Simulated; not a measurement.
## Starting-point dependence of the GW gap of GaCuSe2 (I-42d)

Aim: G0W0 for GaCuSe2 (I-42d) on several starting functionals, at one mesh, band count and screening cutoff.

Calculated with an electronic-structure code; G0W0 on several functionals, plane waves, PAW.

In doubt: one-shot GW on d or f shells is unsure, so the values of those runs are not to be relied on; masses and optical values from hybrid runs of this build are listed as unsure (step 4), which bears on the screening that GW takes from such a start.

## 1. Set-up

Symmetry: I-42d, No. 122, tetragonal system. Conventional cell: a = 5.619 Å, b = 5.619 Å, c = 11.026 Å, α = 90.00°, β = 90.00°, γ = 90.00°. Nearest to Ga lie 4 Se at 2.42 Å. Nearest to Cu lie 4 Se at 2.42 Å. Se has 2 Ga at 2.42 Å and 2 Cu at 2.42 Å nearest. Farther neighbours and most contacts between anions are not listed.

The cell and positions come from the Crystallography Open Database and are kept as given unless a step says otherwise.

## 2. G0W0 on LDA

Now the one-shot GW correction: screening in the RPA, then the self-energy of the levels asked for. This step takes PAW set soft_1 files.

This step: G0W0 on LDA, plane waves, PAW; PAW set soft_1.

The input, input.yaml:

```yaml
crystal:
  lattice:
    - [-2.80955, 2.80955, 5.513]
    - [2.80955, -2.80955, 5.513]
    - [2.80955, 2.80955, -5.513]
  atoms:
    - { symbol: Ga, position: [0.5, 0.5, 0.0] }
    - { symbol: Ga, position: [0.25, 0.75, 0.5] }
    - { symbol: Cu, position: [0.0, 0.0, 0.0] }
    - { symbol: Cu, position: [0.75, 0.25, 0.5] }
    - { symbol: Se, position: [0.375, 0.37562, 0.50062] }
    - { symbol: Se, position: [0.62438, 0.125, 0.99938] }
    - { symbol: Se, position: [0.875, 0.87438, 0.49938] }
    - { symbol: Se, position: [0.12562, 0.625, 0.00062] }
kpoints:
  mp_grid: { grid: [4, 4, 4] }
hamiltonian:
  xc: lda
  pseudopotentials: { kind: paw, paw: { folder: soft_1 }, xc_functional: pbe }
scf:
  occupations: { method: fixed }
gw:
  n_empty_bands: 443
  ecut_chi: 108
  qp_bands: [v2, c2]
  qp_kpoints: band_edges
  screening: { model: contour_deformation }
```

Launch:

```bash
$ dft run input.yaml --threads 24 --pin off --max-ram 110592MiB --backend cuda --events-out ev --progress --plain --runs-dir out --devices 1 --max-vram 157GiB
```

Numbers of over 12 decimals in the logs are rounded to 6 here.

Log:

```text
GPUs: using 1 of 1 available (devices: 1).
Engine: dft, aarch64-unknown-linux-gnu
Pseudopotentials: kind: paw
Pseudopotential: Ga, paw, valence charge 13, recommended cutoff 420 eV (normal), soft_1/Ga.paw
Pseudopotential: Cu, paw, valence charge 19, recommended cutoff 420 eV (normal), soft_1/Cu.paw
Pseudopotential: Se, paw, valence charge 16, recommended cutoff 420 eV (normal), soft_1/Se.paw
Functional definition: SPW92
  exchange = slater_x
  correlation = pw_c
[...]
Crystal: 8 atoms, lattice volume = 174.069 Å³
Basis set: ecut = 420 eV, 3451 PW (Γ)
Bands: 77, of which v1, the nominal top of the filled ones, is band 64 counted from 1 (63 counted from 0)
Symmetry: 8 space group operations
Space group: I-42d (ITA 122), of the structure as read, at distance tolerance 5.6e-5 Å
k-points: 13 of 64 (time reversal used)
Non-local potential: Ga, projectors of the file, l = 0: 2, l = 1: 2, l = 2: 3, l = 3: 1
Non-local potential: Cu, projectors of the file, l = 0: 3, l = 1: 2, l = 2: 3, l = 3: 1
Non-local potential: Se, projectors of the file, l = 0: 2, l = 1: 2, l = 2: 3, l = 3: 1
PAW form: soft (Blöchl's): semilocal exchange-correlation on the pseudo side does not see the compensation charge
PAW frozen core: Ga, regenerated for the run's functional, and the local potential with it (the file was generated under x = pbe(κ = 0.804, μ = 0.219515), c = pbe(β = 0.066725))
PAW frozen core: Cu, regenerated for the run's functional, and the local potential with it (the file was generated under x = pbe(κ = 0.804, μ = 0.219515), c = pbe(β = 0.066725))
PAW frozen core: Se, regenerated for the run's functional, and the local potential with it (the file was generated under x = pbe(κ = 0.804, μ = 0.219515), c = pbe(β = 0.066725))
PAW one-centre angular grid: Ga, 590 points (default); XC on 64 Gauss nodes
PAW one-centre angular grid: Cu, 590 points (default); XC on 64 Gauss nodes
PAW one-centre angular grid: Se, 590 points (default); XC on 64 Gauss nodes
Initial density: superposition of atomic densities (chi_scale 0.1, normalization cell, long waves kept (reshape's long-wave potential 0.00 eV rms))
Initial wavefunctions: pseudopotential atomic-orbital guess
[...]
Functional: x = slater, c = lda
SCF iter   1: F=—  HF=-42063.142013 eV  |F-HF|=—  |Δ(HF+E_count)|=         —  Δρ=5.16e-2  dr2=3.67e0  ethr=3.10e-3  ⟨swp⟩=4.5  Hψ=2827  notcnv=0  defer=132
preconditioner: auto → Resta (q_TF=auto, 2.592 Å⁻¹)  ε∞=4.4  [insulator: Δε(μ)=0.370 eV  Ē_g=12.885 eV  n_scr=60 (ndim 8)  ℏωp=23.9 eV  f_vac=0.054  ε∞_Penn≈4.4]
SCF iter   2: F=—  HF=-42062.335762 eV  |F-HF|=—  |Δ(HF+E_count)|=   8.06e-1  Δρ=3.89e-2  dr2=1.40e0  ethr=2.87e-3  ⟨swp⟩=2.8  Hψ=1883  notcnv=0  defer=102
SCF iter   3: F=—  HF=-42062.242594 eV  |F-HF|=—  |Δ(HF+E_count)|=   9.32e-2  Δρ=2.65e-2  dr2=9.40e-1  ethr=1.09e-3  ⟨swp⟩=2.0  Hψ=2022  notcnv=0  defer=136
SCF iter   4: F=—  HF=-42061.978142 eV  |F-HF|=—  |Δ(HF+E_count)|=   2.64e-1  Δρ=9.65e-3  dr2=9.82e-2  ethr=7.34e-4  ⟨swp⟩=2.0  Hψ=1333  notcnv=0  defer=136
SCF iter   5: F=—  HF=-42061.975187 eV  |F-HF|=—  |Δ(HF+E_count)|=   2.96e-3  Δρ=3.28e-3  dr2=1.20e-2  ethr=7.67e-5  ⟨swp⟩=2.0  Hψ=1460  notcnv=0  defer=143
SCF iter   6: F=—  HF=-42061.971469 eV  |F-HF|=—  |Δ(HF+E_count)|=   3.72e-3  Δρ=7.97e-4  dr2=1.28e-3  ethr=9.36e-6  ⟨swp⟩=2.0  Hψ=1403  notcnv=0  defer=143
[...]
SCF iter   9: F=—  HF=-42061.971736 eV  |F-HF|=—  |Δ(HF+E_count)|=   1.29e-5  Δρ=4.15e-5  dr2=1.95e-6  ethr=2.26e-8  ⟨swp⟩=2.0  Hψ=1190  notcnv=0  defer=92
SCF iter  10: F=—  HF=-42061.971737 eV  |F-HF|=—  |Δ(HF+E_count)|=   9.71e-7  Δρ=9.77e-6  dr2=1.09e-7  ethr=1.53e-9  ⟨swp⟩=2.0  Hψ=1292  notcnv=0  defer=92
SCF iter  11: F=-42061.971737 eV  HF=-42061.971737 eV  |F-HF|=1.90e-8  |Δ(HF+E_count)|=   2.18e-8  Δρ=1.99e-6  dr2=5.00e-9  ethr=7.81e-11  ⟨swp⟩=9.2  Hψ=4016  notcnv=0
SCF 1 converged in 11 iterations: F = -42061.971737 eV  dr2 = 5.00e-9
  greatest PAW one-centre occupation: 1.000 electrons in one spin orbital (limit 2), on the Cu atom at site 3 (counted from 0), in its partial waves of l = 0
[...]
NSCF: frozen V_eff on 13 k-points
[...]
SCF converged after 11 iterations
[...]
k-point 12: bands = ["-102.7459", "-102.7459", "-60.6023", "-60.6023", "-60.5789", "-60.5789", "-60.5788", "-60.5788", "-40.0220", "-40.0220", "-40.0220", "-40.0220", "-40.0199", "-40.0199", "-40.0196", "-40.0196", "-39.9642", "-39.9642", "-39.9641", "-39.9641", "-39.9342", "-39.9342", "-39.9339", "-39.9339", "-39.9223", "-39.9223", "-39.9222", "-39.9222", "-7.4768", "-7.4768", "-7.4185", "-7.4185", "-7.2962", "-7. [...]
--- G₀W₀: contour deformation, 10 samples at zero and on the imaginary axis and 2 off it, 64 q-points, 443 empty bands' worth ---
  eigenvalues of the whole cell's RPA ε∞ on this k-mesh (on a slab, of 1 + 4πα/V) = 211.3246, 211.3246, 3588.9307; static W/v taken at q = 0 is 0.001722
  bands read: the sum over 507 bands ends inside a degenerate multiplet in 4 slots, whose members it reads at an even weight; the widest, k=2: bands 507 to 508 (counted from 1) at 1/2 each
  gw.qp_kpoints: band_edges: 8 of 13 stored k-points solved, in 1 pass; an edge of the gap read off the rows below is read off those points alone
    valence top: of the k-points left out ik 8 came nearest to being solved in a further pass, in band 63 (counted from 1, as in the quasiparticle table): it holds the edge there only if its correction is more favourable than any solved in that band by at least 0.531 eV; those differ by 0.034 eV
    conduction bottom: of the k-points left out ik 7 came nearest to being solved in a further pass, in band 66 (counted from 1, as in the quasiparticle table): it holds the edge there only if its correction is more favourable than any solved in that band by at least 1.190 eV; those differ by 0.237 eV
    ik  band        ε_KS         Σx   Σc(E_QP)       V_xc       Z   E_QP_lin       E_QP  E_QP is
     0    63      8.0357   -30.5750     4.2351   -26.2192  0.6850     7.9141     7.9150  root
     0    64      8.1648   -31.0175     4.3403   -26.5564  0.6841     8.0431     8.0440  root
     0    65      8.2412   -11.3272    -3.5285   -15.4114  0.7443     8.8357     8.7968  root
     0    66      9.9834    -9.6143    -3.4380   -13.3163  0.7438    10.2545    10.2474  root
     1    63      7.5068   -33.2386     5.4723   -27.6391  0.6581     7.3787     7.3797  root
     1    64      7.8763   -30.8569     4.4865   -26.2348  0.6803     7.7393     7.7407  root
     1    65      9.7874   -12.6716    -3.5434   -16.7076  0.7274    10.3098    10.2800  root
     1    66     10.3182   -11.7395    -3.6311   -15.7998  0.7294    10.7692    10.7473  root
     2    63      7.6495   -32.2694     5.1225   -26.9949  0.6697     7.4953     7.4976  root
     2    64      7.6495   -32.2694     5.1225   -26.9949  0.6697     7.4953     7.4976  root
     2    65      9.2526   -11.7663    -3.5495   -15.8172  0.7371     9.7846     9.7540  root
     2    66      9.2526   -11.7663    -3.5495   -15.8172  0.7371     9.7846     9.7540  root
     3    63      7.5352   -31.5290     4.8499   -26.5542  0.6701     7.4092     7.4103  root
     3    64      7.9152   -31.2834     4.6146   -26.5407  0.6779     7.7861     7.7872  root
     3    65      9.6911   -13.4125    -3.2852   -17.1664  0.7282    10.1860    10.1599  root
     3    66     10.6625   -12.1132    -3.7884   -16.3629  0.7222    11.1498    11.1237  root
     6    63      7.6879   -31.9922     4.9114   -26.9439  0.6725     7.5494     7.5510  root
     6    64      7.7350   -31.8317     4.8848   -26.8118  0.6722     7.5985     7.5998  root
     6    65      9.4198   -11.3172    -3.6789   -15.4980  0.7368     9.9529     9.9218  root
     6    66     10.2232   -12.1475    -3.6061   -16.1993  0.7279    10.6926    10.6689  root
     9    63      7.0770   -34.9613     6.1045   -28.7392  0.6440     6.9583     6.9593  root
     9    64      7.7150   -31.5345     4.7905   -26.6112  0.6734     7.5808     7.5821  root
     9    65     10.0332   -13.0249    -3.5270   -17.0347  0.7251    10.5447    10.5160  root
     9    66     10.2457   -11.7836    -3.6162   -15.8222  0.7293    10.6889    10.6680  root
    11    63      7.2411   -33.7444     5.6788   -27.9469  0.6527     7.1214     7.1222  root
    11    64      7.2411   -33.7444     5.6788   -27.9469  0.6527     7.1214     7.1222  root
    11    65     10.0147   -12.4133    -3.6455   -16.5474  0.7274    10.5328    10.5034  root
    11    66     10.0147   -12.4133    -3.6455   -16.5474  0.7274    10.5328    10.5034  root
    12    63      7.2266   -34.4176     5.9263   -28.3480  0.6505     7.0814     7.0833  root
    12    64      7.2266   -34.4176     5.9263   -28.3480  0.6505     7.0814     7.0833  root
    12    65      9.9779   -13.6709    -3.2166   -17.3179  0.7258    10.4297    10.4083  root
    12    66      9.9779   -13.6709    -3.2166   -17.3179  0.7258    10.4297    10.4083  root
```

Run time: 15 s. Hardware: 1 × NVIDIA GB200 with 24 threads of Arm Neoverse V2, shared host; peak memory 2.4 GiB; 43 s of CPU time.

Reading the cycles: dr2 is the Hartree energy of the density residual (eV), the measure of convergence; HF is the Harris–Foulkes estimate of the energy, which meets the free energy F at convergence.

This step gave:

* bands summed: 507
* RPA ε∞ on this mesh (eigenvalues): 211.3, 211.3, 3589
* plane waves in the screening matrix: 445
* q-points in the mesh: 64
* G0W0 gap on the mesh: 0.7529 eV
* k of the valence top: 0, 0, 0
* k of the conduction bottom: 0, 0, 0
* starting gap on the mesh: 0.07640 eV
* Z at the valence top: 0.6841
* Z at the conduction bottom: 0.7443
* least direct G0W0 gap on the computed points: 0.7529 eV

The gap on the mesh goes from 0.08 eV to 0.75 eV, a correction of +0.68 eV. Between the two edge states, bare exchange in place of the xc potential would open the gap by 8.55 eV, and correlation takes back 7.87 eV.

## 3. G0W0 on PBE

One-shot GW remembers its start. Another functional's orbitals and levels show by how much.

This step: G0W0 on PBE, plane waves, PAW; PAW set soft_1.

input.yaml: that of step 2 with these lines changed.

```diff
@@ -17,4 +17,4 @@
 hamiltonian:
-  xc: lda
-  pseudopotentials: { kind: paw, paw: { folder: soft_1 }, xc_functional: pbe }
+  xc: pbe
+  pseudopotentials: { kind: paw, paw: { folder: soft_1 } }
 scf:
```

Log:

```text
GPUs: using 1 of 1 available (devices: 1).
[...]
Crystal: 8 atoms, lattice volume = 174.069 Å³
Basis set: ecut = 420 eV, 3451 PW (Γ)
Bands: 77, of which v1, the nominal top of the filled ones, is band 64 counted from 1 (63 counted from 0)
Symmetry: 8 space group operations
[...]
k-points: 13 of 64 (time reversal used)
[...]
SCF iter   1: F=—  HF=-42697.620019 eV  |F-HF|=—  |Δ(HF+E_count)|=         —  Δρ=5.71e-2  dr2=4.13e0  ethr=3.10e-3  ⟨swp⟩=4.5  Hψ=2816  notcnv=0  defer=131
[...]
SCF iter   6: F=—  HF=-42696.495415 eV  |F-HF|=—  |Δ(HF+E_count)|=   2.20e-3  Δρ=9.61e-4  dr2=1.97e-3  ethr=1.19e-5  ⟨swp⟩=2.0  Hψ=1403  notcnv=0  defer=143
[...]
SCF iter   9: F=—  HF=-42696.497036 eV  |F-HF|=—  |Δ(HF+E_count)|=   3.71e-5  Δρ=4.81e-5  dr2=2.97e-6  ethr=4.71e-8  ⟨swp⟩=2.0  Hψ=1244  notcnv=0  defer=92
[...]
SCF iter  11: F=-42696.497043 eV  HF=-42696.497043 eV  |F-HF|=3.17e-9  |Δ(HF+E_count)|=   2.46e-7  Δρ=2.39e-6  dr2=7.70e-9  ethr=7.81e-11  ⟨swp⟩=9.2  Hψ=4028  notcnv=0
SCF 1 converged in 11 iterations: F = -42696.497043 eV  dr2 = 7.70e-9
[...]
NSCF: frozen V_eff on 13 k-points
[...]
G₀W₀ screening: q 1/13
[... further progress lines ...]
[...]
SCF converged after 11 iterations
[...]
0    63      8.4122   -31.2546     4.5380   -26.4129  0.6674     8.0935     8.1085  root
     0    64      8.5406   -31.6903     4.6385   -26.7508  0.6664     8.2249     8.2396  root
     0    65      8.7722   -11.1930    -3.4597   -14.8921  0.7271     9.0201     9.0116  root
     0    66     10.4455    -9.6136    -3.3170   -12.9033  0.7259    10.4184    10.4182  root
     1    63      7.9141   -33.9367     5.7706   -27.8557  0.6429     7.5873     7.6037  root
     1    64      8.2571   -31.5614     4.7956   -26.4489  0.6627     7.9232     7.9401  root
     1    65     10.2364   -12.5252    -3.4684   -16.2324  0.7114    10.4837    10.4751  root
     1    66     10.7663   -11.7510    -3.5081   -15.4295  0.7127    10.9407    10.9367  root
[...]
12    63      7.6311   -35.1890     6.2444   -28.6278  0.6343     7.2968     7.3143  root
    12    64      7.6311   -35.1890     6.2444   -28.6278  0.6343     7.2968     7.3143  root
    12    65     10.4165   -13.6609    -3.1007   -16.9469  0.7095    10.6065    10.6018  root
    12    66     10.4165   -13.6609    -3.1007   -16.9469  0.7095    10.6065    10.6018  root
```

Wall time 15 s (1 × NVIDIA GB200 with 24 threads); peak memory 2.4 GiB.

This step gave:

```yaml
bands_summed: 507
rpa_eps_infinity_on_this_mesh_eigenvalues: 45.69, 45.69, 136.1
plane_waves_in_the_screening_matrix: 445
q_points_in_the_mesh: 64
g0w0_gap_on_the_mesh: 0.7720 eV
k_of_the_valence_top: 0, 0, 0
k_of_the_conduction_bottom: 0, 0, 0
starting_gap_on_the_mesh: 0.2316 eV
z_at_the_valence_top: 0.6664
z_at_the_conduction_bottom: 0.7271
least_direct_g0w0_gap_on_the_computed_points: 0.7720 eV
```

Against the run with 4×4×4 mesh, 443 empty bands, screening to 108 eV, PAW set soft_1 files on LDA, the gap moves by +0.019 eV, while the start moved by +0.16 eV.

## 4. G0W0 on HSE06

This step: G0W0 on HSE06, plane waves, PAW; PAW set soft_1.

input.yaml: that of step 3 with these lines changed.

```diff
@@ -17,3 +17,3 @@
 hamiltonian:
-  xc: pbe
+  xc: hse06
   pseudopotentials: { kind: paw, paw: { folder: soft_1 } }
```

Log:

```text
GPUs: using 1 of 1 available (devices: 1).
[...]
davidson cushion auto → on  (no smearing: the cushion is to keep the highest requested band from converging to the state above it; pin scf.eigensolver.cushion to override)
[...]
Crystal: 8 atoms, lattice volume = 174.069 Å³
Basis set: ecut = 420 eV, 3451 PW (Γ)
Bands: 77, of which v1, the nominal top of the filled ones, is band 64 counted from 1 (63 counted from 0)
Symmetry: 8 space group operations
[...]
k-points: 13 of 64 (time reversal used)
[...]
1    64      7.4577   -28.4887     3.5591   -25.1146  0.7601     7.6422     7.6427  root
     1    65     10.5934   -11.4038    -3.5471   -15.1953  0.7959    10.8388    10.8379  root
     1    66     11.0741   -10.3508    -3.4641   -13.9834  0.7991    11.2430    11.2426  root
[...]
12    63      6.6506   -31.0519     4.5753   -26.7737  0.7396     6.9459     6.9476  root
    12    64      6.6506   -31.0519     4.5753   -26.7737  0.7396     6.9459     6.9476  root
    12    65     10.6760   -11.7905    -3.2294   -15.2562  0.7969    10.9132    10.9124  root
    12    66     10.6760   -11.7905    -3.2294   -15.2562  0.7969    10.9132    10.9124  root
```

The job ended after 39 s (1 × NVIDIA GB200 with 24 threads; peak memory 3.2 GiB).

Numbers from this step:

| Property | Result |
| --- | --- |
| bands summed | 507 |
| RPA ε∞ on this mesh (eigenvalues) | 6.953, 6.953, 7.112 |
| plane waves in the screening matrix | 445 |
| G0W0 gap on the mesh | 1.434 eV |
| k of the valence top | 0, 0, 0 |
| k of the conduction bottom | 0, 0, 0 |
| starting gap on the mesh | 1.430 eV |
| least direct G0W0 gap on the computed points | 1.434 eV |

Against the run with 4×4×4 mesh, 443 empty bands, screening to 108 eV, PAW set soft_1 files on PBE, the gap moves by +0.66 eV, while the start moved by +1.20 eV.

## 5. The starts together

All on the 4×4×4 mesh with 443 empty bands and screening to 108 eV. Times are wall times on 1 × NVIDIA GB200 with 24 threads of Arm Neoverse V2, shared host, good to a factor of about two.

```
start  starting gap (eV)  shift (eV)  G0W0 gap (eV)  RPA ε∞ (harmonic mean)  Z (valence, conduction)  time
  LDA               0.08       +0.68           0.75                  307.92               0.68, 0.74  15 s
  PBE               0.23       +0.54           0.77                   58.69               0.67, 0.73  15 s
HSE06               1.43      +0.004           1.43                    7.01               0.76, 0.81  39 s
```

How the two edges are built up, in eV (the quasiparticle level is the starting level plus Σx plus Σc less Vxc):

```
  run               edge  start      Σx     Σc     Vxc     Z    QP
  LDA        valence top   8.16  -31.02   4.34  -26.56  0.68  8.04
  LDA  conduction bottom   8.24  -11.33  -3.53  -15.41  0.74  8.80
  PBE        valence top   8.54  -31.69   4.64  -26.75  0.67  8.24
  PBE  conduction bottom   8.77  -11.19  -3.46  -14.89  0.73  9.01
HSE06        valence top   7.76  -28.71   3.47  -25.43  0.76  7.96
HSE06  conduction bottom   9.19  -10.41  -3.50  -14.11  0.81  9.39
```

For a hybrid start, Vxc holds its share of exact exchange.

## 6. What came out

* G0W0@LDA: 0.75 eV (start 0.08 eV)
* G0W0@PBE: 0.77 eV (start 0.23 eV)
* G0W0@HSE06: 1.43 eV (start 1.43 eV)
* known limits: not at the basis limit; mesh may overstate the screening; screening runs away on this mesh; d shell near the gap, gap tends to lie low; no spin-orbit coupling; coarse k mesh

In words: The starting gaps span 1.35 eV and the G0W0 gaps 0.68 eV. Between LDA and HSE06, 0.68 eV of the 1.35 eV survives, 50 %. The smallest correction, +0.004 eV, is on HSE06, the start nearest to reproducing itself. Bands and cutoff are finite, so the gap is not at the basis limit. The miss can reach some tenths of an eV and take either sign; the mesh is an error of its own. The 4×4×4 mesh is coarse for this cell (its supercell is 27 Å along the shortest edge). The RPA ε∞ on it, from the LDA start, is 211.32 and 3588.93; such meshes misread the long-range screening, most where the gap is narrow. For the PBE start: The RPA ε∞ on this mesh reaches over 25; with a narrow direct gap a coarse mesh can overstate it, and the correction is then too small. For the LDA start: On this mesh the RPA ε∞ passes 90, more than nearly any semiconductor shows; a coarse mesh does this where one point with a narrow direct gap carries much weight. The screening is then too strong, and the G0W0 gap should not be taken as the material's. A d shell, filled or nearly so, lies near the gap. One-shot GW converges very slowly in bands there, not always from below, and on a semilocal start the gap tends to come out low; starts rich in exact exchange can overshoot instead. The many-body steps are scalar-relativistic: spin-orbit coupling is not in them.

[Paths, hosts, dates, memory and timing lines, banners, echoed tables and standing remarks are left out of the program output.]

[Logs are printed without paths, hosts, clocks, repeated set-up lines and the standing remarks that a program may print on its own settings, such as how far it seeks lower states.]

[Runs of the session that timed out or met a known fault of the program may be left out.]

[Cells called generated may have been cut or substituted from an entry of the Crystallography Open Database or the Materials Project.]

[Hosts, paths, dates, database ids (printed as entryN), source tags and the programs' standing remarks are cut or masked in the printed files.]
